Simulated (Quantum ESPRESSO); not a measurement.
# Bands by layer and vacuum level of trilayer T-SnS2, part 6 of 7

How far below the vacuum do the levels of trilayer T-SnS2 lie, and where along the normal do they sit?

Quantum ESPRESSO 7.5; DFT, PBEsol, plane waves, ultrasoft GBRV pseudopotentials, scalar-relativistic (the session's first sound run).

So far. Step 2 (The crystal that the slab is cut from): At this level the gap is 1.37 eV on the k-mesh of the self-consistent run, which can miss the band edges.

**9. With spin–orbit coupling**

Level of this step: DFT, PBEsol, plane waves, norm-conserving PseudoDojo pseudopotentials, with spin-orbit coupling (Quantum ESPRESSO).

Spin–orbit coupling splits and shifts levels of heavy atoms, so the bands are solved again with spinors.

Input file bands.in:

```
&control
  calculation = 'bands'
  prefix = 'pes'
  outdir = './tmp'
  pseudo_dir = './pp'
  verbosity = 'high'
/
&system
  ibrav = 0
  nat = 9
  ntyp = 2
  ecutwfc = 72.0
  ecutrho = 288.0
  occupations = 'smearing'
  nbnd = 102
  smearing = 'fd'
  degauss = 0.00147
  noncolin = .true.
  lspinorb = .true.
/
&electrons
  conv_thr = 5.4e-08
  mixing_beta = 0.3
  electron_maxstep = 120
  mixing_mode = 'local-TF'
  diago_full_acc = .true.
/
ATOMIC_SPECIES
S 32.0600 S.upf
Sn 118.7100 Sn.upf
CELL_PARAMETERS angstrom
 3.638999790 0.000000000 0.000000000
 -1.819499890 3.151464790 0.000000000
 0.000000000 0.000000000 29.669998890
ATOMIC_POSITIONS crystal
S 0.333333330 0.666666670 0.737481100
Sn 0.000000000 0.000000000 0.687873520
S 0.666666670 0.333333330 0.638305830
S 0.333333330 0.666666670 0.549509420
Sn 0.000000000 0.000000000 0.500000000
S 0.666666670 0.333333330 0.450490580
S 0.333333330 0.666666670 0.361694170
Sn 0.000000000 0.000000000 0.312126480
S 0.666666670 0.333333330 0.262518900
K_POINTS crystal
61
 0.33333333 0.33333333 0.00000000 1
 0.31666667 0.31666667 0.00000000 1
 0.30000000 0.30000000 0.00000000 1
 0.28333333 0.28333333 0.00000000 1
 0.26666667 0.26666667 0.00000000 1
 0.25000000 0.25000000 0.00000000 1
 ! [... 53 more points ...]
 0.34166667 0.31666667 0.00000000 1
 0.33333333 0.33333333 0.00000000 1
```

Started as:

```
$ OMP_NUM_THREADS=1 mpirun -n 4 pw.x -nk 4 -in bands.in > bands.out
```

What it wrote:

```text
[banner, memory and clock lines left out]
Program PWSCF v.7.5 starts

          URL

     Atomic positions and unit cell read from directory:
     ./tmp/pes.save/

     Message from routine setup:
     using ibrav=0 with symmetry is DISCOURAGED, use correct ibrav instead

     G-vector sticks info

     bravais-lattice index     =            0
     lattice parameter (alat)  =       6.8767  a.u.
     unit-cell volume          =    2296.1942 (a.u.)^3
     number of atoms/cell      =            9
     number of atomic types    =            2
     number of electrons       =        78.00
     number of Kohn-Sham states=          102
     kinetic-energy cutoff     =      72.0000  Ry
     charge density cutoff     =     288.0000  Ry
     Exchange-correlation= PBESOL
                           (   1   4  10   8   0   0   0)
     Non magnetic calculation with spin-orbit

     celldm(1)=   6.876713  celldm(2)=   0.000000  celldm(3)=   0.000000
     celldm(4)=   0.000000  celldm(5)=   0.000000  celldm(6)=   0.000000

     crystal axes: (cart. coord. in units of alat)
               a(1) = (   1.000000   0.000000   0.000000 )
               a(2) = (  -0.500000   0.866025   0.000000 )
               a(3) = (   0.000000   0.000000   8.153339 )

     reciprocal axes: (cart. coord. in units 2 pi/alat)
               b(1) = (  1.000000  0.577351 -0.000000 )
               b(2) = (  0.000000  1.154701  0.000000 )
               b(3) = (  0.000000 -0.000000  0.122649 )

     PseudoPot. # 1 for S  read from file:
     ./pp/S.upf
     Pseudo is Norm-conserving + core correction, Zval =  6.0
     Generated using ONCVPSP code by D. R. Hamann
     Using radial grid of 1146 points, 10 beta functions with:
                l(1) =   0
                l(2) =   0
                l(3) =   1
[...]
PseudoPot. # 2 for Sn read from file:
     ./pp/Sn.upf
     Pseudo is Norm-conserving + core correction, Zval = 14.0
     Generated using ONCVPSP code by D. R. Hamann
     Using radial grid of 1648 points, 10 beta functions with:
[...]
l(9) =   2
               l(10) =   2

     atomic species   valence    mass     pseudopotential
     S                 6.00    32.06000     S ( 1.00)
     Sn               14.00   118.71000     Sn( 1.00)

     12 Sym. Ops., with inversion, found

                                    s                        frac. trans.

      isym =  1     identity

 cryst.   s( 1) = (     1          0          0      )
                  (     0          1          0      )
                  (     0          0          1      )

 cart.    s( 1) = (  1.0000000 -0.0000000  0.0000000 )
                  (  0.0000000  1.0000000  0.0000000 )
[...]
isym =  2     180 deg rotation - cart. axis [1,0,0]

 cryst.   s( 2) = (     1          0          0      )
[...]
cryst.   s(11) = (     1          1          0      )
[...]
cart.    s(11) = (  0.5000000  0.8660258  0.0000000 )
[...]
isym = 12     inv. 180 deg rotation - cryst. axis [1,1,0]

 cryst.   s(12) = (     0         -1          0      )
[...]
cart.    s(12) = (  0.5000000 -0.8660258  0.0000000 )
                  ( -0.8660250 -0.5000000  0.0000000 )
                  (  0.0000000  0.0000000  1.0000000 )

   Cartesian axes

     site n.     atom                  positions (alat units)
         1        S      tau(   1) = (  -0.0000000   0.5773500   6.0129334  )
         2        Sn     tau(   2) = (   0.0000000   0.0000000   5.6084660  )
         3        S      tau(   3) = (   0.5000000   0.2886750   5.2043238  )
         4        S      tau(   4) = (  -0.0000000   0.5773500   4.4803366  )
         5        Sn     tau(   5) = (   0.0000000   0.0000000   4.0766695  )
[...]
8        Sn     tau(   8) = (   0.0000000   0.0000000   2.5448730  )
[...]
Crystallographic axes

     site n.     atom                  positions (cryst. coord.)
[...]
2        Sn     tau(   2) = (  0.0000000  0.0000000  0.6878735  )
[...]
5        Sn     tau(   5) = (  0.0000000  0.0000000  0.5000000  )
[...]
7        S      tau(   7) = (  0.3333333  0.6666667  0.3616942  )
         8        Sn     tau(   8) = (  0.0000000  0.0000000  0.3121265  )
         9        S      tau(   9) = (  0.6666667  0.3333333  0.2625189  )

     number of k points=    61  Fermi-Dirac smearing, width (Ry)=  0.0015
                       cart. coord. in units 2pi/alat
        k(    1) = (   0.3333333   0.5773505   0.0000000), wk =   0.0163934
        k(    2) = (   0.3166667   0.5484830   0.0000000), wk =   0.0163934
        k(    3) = (   0.3000000   0.5196155   0.0000000), wk =   0.0163934
[...]
cryst. coord.
[...]
k(   60) = (   0.3416667   0.3166667   0.0000000), wk =   0.0163934
        k(   61) = (   0.3333333   0.3333333   0.0000000), wk =   0.0163934

     Dense  grid:   189585 G-vectors     FFT dimensions: (  40,  40, 320)

     Dynamical RAM for                 wfc:      73.74 MB

     Dynamical RAM for     wfc (w. buffer):      73.74 MB

     Dynamical RAM for           str. fact:       5.79 MB

     Dynamical RAM for           local pot:       0.00 MB

     Dynamical RAM for          nlocal pot:     110.61 MB

     Dynamical RAM for                qrad:       7.14 MB

     Dynamical RAM for          rho,v,vnew:      81.59 MB

     Dynamical RAM for           G-vectors:      12.29 MB

     Dynamical RAM for          h,s,v(r/c):       1.91 MB

     Dynamical RAM for          <psi|beta>:       0.95 MB

     Dynamical RAM for                 psi:     147.48 MB

     Dynamical RAM for                hpsi:     147.48 MB

     Dynamical RAM for      wfcinit/wfcrot:     110.85 MB

     The potential is recalculated from file :
     ./tmp/pes.save/charge-density

     Starting wfcs are  102 randomized atomic wfcs

     Band Structure Calculation
     Davidson diagonalization with overlap

     Computing kpt #:     1  of    16 on this pool

     Computing kpt #:     2  of    16 on this pool

     Computing kpt #:     3  of    16 on this pool

[...]
Computing kpt #:     7  of    16 on this pool

     Computing kpt #:     8  of    16 on this pool
```

Run time: 19 min. Hardware: 4 MPI ranks of Arm Neoverse V1, shared host.

The run was cut off at its time limit.

(Part 6 of 7 ends here.)

[Logs are printed without paths, hosts, clocks, repeated set-up lines and the standing remarks that a program may print on its own settings, such as how far it seeks lower states.]

[Hosts, paths, dates, database ids (printed as entryN), source tags and the programs' standing remarks are cut or masked in the printed files.]

[Maps of the electrostatic potential energy from the unnamed code leave out the sawtooth potential of an applied field or a dipole correction, so their vacuum need not be flat; work functions include it.]
